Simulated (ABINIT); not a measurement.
# Ag2S (P2_1/c): G0W0 on several meshes in ABINIT, part 2 of 2

Wanted: mesh dependence and cost of G0W0 for Ag2S (P2_1/c).

ABINIT 10.8.3; LDA and many-body steps on it, plane waves. Known limits of the many-body steps: not at the basis limit; mesh may overstate the screening; d shell near the gap, gap tends to lie low; no spin-orbit coupling; coarse k mesh.

So far. Step 4 (2×2×2): The gap on the mesh goes from 0.60 eV to 0.96 eV, a correction of +0.36 eV. Step 5 (Empty states on the mesh, 2×1×1 mesh, 260 bands): On this mesh the gap is 0.599 eV.

## 7. 2×1×1

This step: G0W0 on LDA, plane waves, norm-conserving pseudopotentials.

Contents of run.abi:

```
acell 3*1.0 Angstrom
rprim 
  4.231000000000 0.000000000000 0.000000000000
  0.000000000000 6.930000000000 -0.000000000000
  -2.930223643900 -0.000000000000 7.755264427900
ntypat 2
znucl 47 16
natom 12
typat 1 1 1 1 1 1 1 1 2 2 2 2
xred 
  0.456200000000 0.983100000000 0.692500000000
  0.543800000000 0.483100000000 0.807500000000
  0.543800000000 0.016900000000 0.307500000000
  0.456200000000 0.516900000000 0.192500000000
  0.853500000000 0.678700000000 0.563800000000
  0.146500000000 0.178700000000 0.936200000000
  0.146500000000 0.321300000000 0.436200000000
  0.853500000000 0.821300000000 0.063800000000
  0.238800000000 0.762000000000 0.869400000000
  0.761200000000 0.262000000000 0.630600000000
  0.761200000000 0.238000000000 0.130600000000
  0.238800000000 0.738000000000 0.369400000000
pp_dirpath "pseudos"
pseudos "Ag.upf, S.upf"
ecut 39
ngkpt 2 1 1
nshiftk 1
shiftk 0 0 0
kptopt 1
chksymbreak 0
istwfk *1
occopt 1
irdwfk 1
optdriver 4
nband 238
gwcalctyp 0
ecutsigx 39
symsigma 1
nkptgw 1
kptgw 
  0.0000000000 0.0000000000 0.0000000000
bdgw 
  87 90
ecuteps 4.2
irdscr 1
ppmodel 1
indata_prefix "in"
outdata_prefix "out"
tmpdata_prefix "tmp"
```

The run is started by

```console
> OMP_NUM_THREADS=1 mpirun -n 16 abinit run.abi > log
```

Numbers of over 12 decimals in the logs are rounded to 6 here.

The program printed:

```text
.Version 10.8.3 of ABINIT. v10.8.2 released Aug 2026.

 Symmetries : space group P2_1/c (# 14); Bravais mP (primitive monocl.)
[... echo of the input left out ...]
== DATASET  1 ==================================================================
-   mpi_nproc: 16, omp_nthreads: 1 (-1 if OMP is not activated)

--- !DatasetInfo
iteration_state: {dtset: 1, }
dimensions: {natom: 12, nkpt: 2, mband: 238, nsppol: 1, nspinor: 1, nspden: 1, mpw: 17838, }
cutoff_energies: {ecut:  39.0, pawecutdg:  -1.0, }
electrons: {nelect:   1.76000000E+02, charge:   0.00000000E+00, occopt:   1.00000000E+00, tsmear:   1.00000000E-02, }

 SIGMA: Calculation of the GW corrections

 Based on a program developped by R.W. Godby, V. Olevano, G. Onida, and L. Reining.
 Incorporated in ABINIT by V. Olevano, G.-M. Rignanese, and M. Torrent.
.Using double precision arithmetic ; gwpc =  8

[... cell and pseudopotentials left out ...]
--------------------------------------------------------------------------------

 ==== K-mesh for the wavefunctions ====
 Number of points in the irreducible wedge :     2
[... list of points left out ...]
 Together with  4 symmetry operations and time-reversal symmetry
 yields     2 points in the full Brillouin Zone.

 ==== Q-mesh for screening function ====
 Number of points in the irreducible wedge :     2
[... list of points left out ...]
 Together with  4 symmetry operations and time-reversal symmetry
 yields     2 points in the full Brillouin Zone.

 vcoul_init : cutoff-mode = AUXILIARY_FUNCTION
 q-points for optical limit:   1
     1)      0.000010    0.000020    0.000030
 setmesh: FFT mesh size selected  =    48x   80x   90
          total number of points  =       345600

 Number of electrons calculated from density =  176.0000; Expected =  176.0000
[...]
number of k-points in IBZ                           2
 number of q-points in IBZ                           2
 number of symmetry operations                       4
 number of k-points in BZ                            2
 number of q-points in BZ                            2
 number of frequencies for dSigma/dE                 9
 frequency step for dSigma/dE [eV]                0.25
 number of omega for Sigma on real axis              0
 max omega for Sigma on real axis  [eV]           0.00
 zcut for avoiding poles [eV]                     0.10

 EPSILON^-1 parameters (SCR file):
 dimension of the eps^-1 matrix on file            631
 dimension of the eps^-1 matrix used               631
 number of plane-waves for wavefunctions         17831
 number of bands                                   238
 number of q-points in IBZ                           2
 number of frequencies                               2
 number of real frequencies                          1
 number of imag frequencies                          1

 matrix elements of self-energy operator (all in [eV])

 Perturbative Calculation

--- !SelfEnergy_ee
iteration_state: {dtset: 1, }
kpoint     : [   0.000,    0.000,    0.000, ]
spin       : 1
KS_gap     :    0.599
QP_gap     :    0.933
Delta_QP_KS:    0.334
data: !SigmaeeData |
     Band     E0 <VxcDFT>   SigX SigC(E0)      Z dSigC/dE  Sig(E)    E-E0       E
       87   7.115 -19.190 -23.179   4.136   0.773  -0.294 -19.076   0.114   7.229
       88   7.206 -18.820 -22.787   4.109   0.773  -0.294 -18.710   0.109   7.315
       89   7.805 -18.418 -15.950  -1.897   0.777  -0.286 -17.974   0.443   8.248
       90   8.089 -13.318  -8.838  -3.721   0.797  -0.255 -12.713   0.605   8.694

== END DATASET(S) ==============================================================
================================================================================

 -outvars: echo values of variables after computation  --------
           etotal      0.0000000000E+00
            nband         238
             nkpt           2
          spgroup          14
 [... the other variables as echoed above ...]

 Calculation completed.
```

Numbers from this step:

```
G0W0 gap on the points computed              : 0.9330 eV
starting gap on the mesh                     : 0.5989 eV
k of the valence top                         : 0, 0, 0
k of the conduction bottom                   : 0, 0, 0
Z at the valence top                         : 0.773
Z at the conduction bottom                   : 0.777
least direct G0W0 gap on the computed points : 0.9330 eV
```

Against G0W0 in ABINIT (2×2×2 mesh, 238 bands, screening to 114.3 eV, Godby-Needs plasmon pole), the gap moves by −0.029 eV.

## 8. Empty states on the mesh, 4×2×2 mesh, 260 bands

This step: DFT, LDA, plane waves, norm-conserving pseudopotentials.

run.abi: that of step 7 with these lines changed.

```diff
@@ -25,3 +25,3 @@
 ecut 39
-ngkpt 2 1 1
+ngkpt 4 2 2
 nshiftk 1
@@ -30,18 +30,10 @@
 chksymbreak 0
+iscf -2
+irdden 1
 istwfk *1
-occopt 1
-irdwfk 1
-optdriver 4
-nband 238
-gwcalctyp 0
-ecutsigx 39
-symsigma 1
-nkptgw 1
-kptgw 
-  0.0000000000 0.0000000000 0.0000000000
-bdgw 
-  87 90
-ecuteps 4.2
-irdscr 1
-ppmodel 1
+nband 260
+nbdbuf 22
+tolwfr 1e-09
+nstep 60
+prtvol 0
 indata_prefix "in"
```

The run is started by

```console
> OMP_NUM_THREADS=1 mpirun -n 12 abinit run.abi > log
```

The program printed:

```text
.Version 10.8.3 of ABINIT. v10.8.2 released Aug 2026.

 Symmetries : space group P2_1/c (# 14); Bravais mP (primitive monocl.)
[... echo of the input left out ...]
== DATASET  1 ==================================================================
-   mpi_nproc: 12, omp_nthreads: 1 (-1 if OMP is not activated)

--- !DatasetInfo
iteration_state: {dtset: 1, }
dimensions: {natom: 12, nkpt: 12, mband: 260, nsppol: 1, nspinor: 1, nspden: 1, mpw: 17888, }
cutoff_energies: {ecut:  39.0, pawecutdg:  -1.0, }
[...]
1.66779    1.67128    1.67454    1.67758    1.68523    1.68678    1.69672    1.71333
   1.72282    1.72753    1.72921    1.72984    1.74126    1.74192    1.74953    1.76142
   1.76218    1.77879    1.78591    1.79480
 prteigrs : prtvol=0 or 1, do not print more k-points.

== END DATASET(S) ==============================================================
================================================================================

 -outvars: echo values of variables after computation  --------
            nband         260
             nkpt          12
          spgroup          14
 [... the other variables as echoed above ...]

 Calculation completed.
```

This step gave:

```
gap                                                           : 0.5989 eV
k of the valence top                                          : 0, 0, 0
k of the conduction bottom                                    : 0, 0, 0
least direct gap                                              : 0.5989 eV
k points computed                                             : 12
lowest point of the top converged band, above the valence top : 36.92 eV
```

On this mesh the gap is 0.599 eV.

## 9. Screening, 4×2×2 mesh, 238 bands, screening to 114.3 eV

This step: RPA screening on LDA, plane waves, norm-conserving pseudopotentials.

run.abi: that of step 8 with these lines changed.

```diff
@@ -30,10 +30,11 @@
 chksymbreak 0
-iscf -2
-irdden 1
 istwfk *1
-nband 260
-nbdbuf 22
-tolwfr 1e-09
-nstep 60
-prtvol 0
+occopt 1
+irdwfk 1
+optdriver 3
+nband 238
+ecuteps 4.2
+inclvkb 2
+awtr 1
+symchi 1
 indata_prefix "in"
@@ -41 +42,2 @@
 tmpdata_prefix "tmp"
+gwmem 10
```

The run is started by

```console
> OMP_NUM_THREADS=1 mpirun -n 16 abinit run.abi > log
```

The program printed:

```text
.Version 10.8.3 of ABINIT. v10.8.2 released Aug 2026.

 Symmetries : space group P2_1/c (# 14); Bravais mP (primitive monocl.)
[... echo of the input left out ...]
== DATASET  1 ==================================================================
-   mpi_nproc: 16, omp_nthreads: 1 (-1 if OMP is not activated)

--- !DatasetInfo
iteration_state: {dtset: 1, }
dimensions: {natom: 12, nkpt: 12, mband: 238, nsppol: 1, nspinor: 1, nspden: 1, mpw: 17888, }
cutoff_energies: {ecut:  39.0, pawecutdg:  -1.0, }
[...]
--------------------------------------------------------------------------------
[... chi0 elements left out ...]
 For q-point:  0.000010 0.000020 0.000030
  dielectric constant =  21.5106
  dielectric constant without local fields =  22.5987

  Average fulfillment of the sum rule on Im[epsilon] for q-point    1 :     37.58  [%]
[... wings left out ...]
  q-point number  2        q = ( 0.250000, 0.000000, 0.000000) [r.l.u.]
--------------------------------------------------------------------------------
[... chi0 elements left out ...]
  Average fulfillment of the sum rule on Im[epsilon] for q-point    2 :     41.80  [%]

 [... 10 further q-points ...]
```

This step gave:

| Item | Value |
| --- | --- |
| ε∞ with local fields, on this mesh, along the program's q direction | 21.51 |
| the same without local fields | 22.60 |
| plasma frequency | 32.67 eV |
| plane waves in the screening matrix | 631 |

## 10. 4×2×2

This step: G0W0 on LDA, plane waves, norm-conserving pseudopotentials.

run.abi: that of step 9 with these lines changed.

```diff
@@ -33,8 +33,15 @@
 irdwfk 1
-optdriver 3
+optdriver 4
 nband 238
+gwcalctyp 0
+ecutsigx 39
+symsigma 1
+nkptgw 1
+kptgw 
+  0.0000000000 0.0000000000 0.0000000000
+bdgw 
+  87 90
 ecuteps 4.2
-inclvkb 2
-awtr 1
-symchi 1
+irdscr 1
+ppmodel 1
 indata_prefix "in"
```

The program printed:

```text
.Version 10.8.3 of ABINIT. v10.8.2 released Aug 2026.

 Symmetries : space group P2_1/c (# 14); Bravais mP (primitive monocl.)
[... echo of the input left out ...]
== DATASET  1 ==================================================================
-   mpi_nproc: 16, omp_nthreads: 1 (-1 if OMP is not activated)

--- !DatasetInfo
iteration_state: {dtset: 1, }
dimensions: {natom: 12, nkpt: 12, mband: 238, nsppol: 1, nspinor: 1, nspden: 1, mpw: 17888, }
cutoff_energies: {ecut:  39.0, pawecutdg:  -1.0, }
[...]
88   7.206 -18.794 -21.926   3.267   0.786  -0.272 -18.688   0.106   7.312
       89   7.805 -18.422 -17.006  -0.748   0.793  -0.261 -17.893   0.530   8.334
       90   8.089 -13.337  -9.596  -2.776   0.813  -0.231 -12.553   0.784   8.873

== END DATASET(S) ==============================================================
================================================================================

 -outvars: echo values of variables after computation  --------
           etotal      0.0000000000E+00
            nband         238
             nkpt          12
          spgroup          14
 [... the other variables as echoed above ...]

 Calculation completed.
```

Numbers from this step:

- G0W0 gap on the points computed: 1.022 eV
- starting gap on the mesh: 0.5989 eV
- k of the valence top: 0, 0, 0
- k of the conduction bottom: 0, 0, 0
- least direct G0W0 gap on the computed points: 1.022 eV

Against G0W0 in ABINIT (2×2×2 mesh, 238 bands, screening to 114.3 eV, Godby-Needs plasmon pole), the gap moves by +0.060 eV.

## 11. The runs together

| run | mesh | bands | screening cutoff (eV) | DFT gap (eV) | gap on the mesh (eV) | direct (eV) | ε∞ used |
| --- | --- | --- | --- | --- | --- | --- | --- |
| 2×2×2 | 2×2×2 | 238 | 114.3 | 0.599 | 0.962 | 0.962 | 30.53 |
| 2×1×1 | 2×1×1 | 238 | 114.3 | 0.599 | 0.933 | 0.933 | 53.99 |
| 4×2×2 | 4×2×2 | 238 | 114.3 | 0.599 | 1.022 | 1.022 | 21.51 |

## 12. Summary of results

```json
{
  "2×2×2": "0.962 eV",
  "2×1×1": "0.933 eV",
  "4×2×2": "1.022 eV",
  "known limits": "not at the basis limit; mesh may overstate the screening; d shell near the gap, gap tends to lie low; no spin-orbit coupling; coarse k mesh"
}
```

What this shows: 2×1×1: −0.029 eV against 2×2×2. 4×2×2: +0.060 eV against 2×2×2. Bands and cutoff are finite, so the gap is not at the basis limit. The miss can reach some tenths of an eV and take either sign; the mesh is an error of its own. In the G0W0 runs levels were corrected at 1 k point alone, so a gap called «on the mesh» is the least over those, and an edge elsewhere would be missed. The 2×2×2 mesh is coarse for this cell, which bears on the long-range parts of exchange and screening. For the LDA start: The RPA ε∞ on this mesh reaches over 25; with a narrow direct gap a coarse mesh can overstate it, and the correction is then too small. A d shell, filled or nearly so, lies near the gap. One-shot GW converges very slowly in bands there, not always from below, and on a semilocal start the gap tends to come out low; starts rich in exact exchange can overshoot instead. The many-body steps are scalar-relativistic: spin-orbit coupling is not in them.

[Paths, hosts, dates, memory and timing lines, banners, echoed tables and standing remarks are left out of the program output.]

[Logs are printed without paths, hosts, clocks, repeated set-up lines and the standing remarks that a program may print on its own settings, such as how far it seeks lower states.]

[Runs of the session that timed out or met a known fault of the program may be left out.]

[Hosts, paths, dates, database ids (printed as entryN), source tags and the programs' standing remarks are cut or masked in the printed files.]

[G0W0 gaps are taken among the corrected bands and points alone; a level outside them can change the order at an edge.]

[Where the unnamed code stands beside ABINIT at settings called matched, ABINIT's density can come from a denser mesh and the files from another edition; pairs whose starting gaps differed by over 0.03 eV were left out, so agreement reads better than it is.]
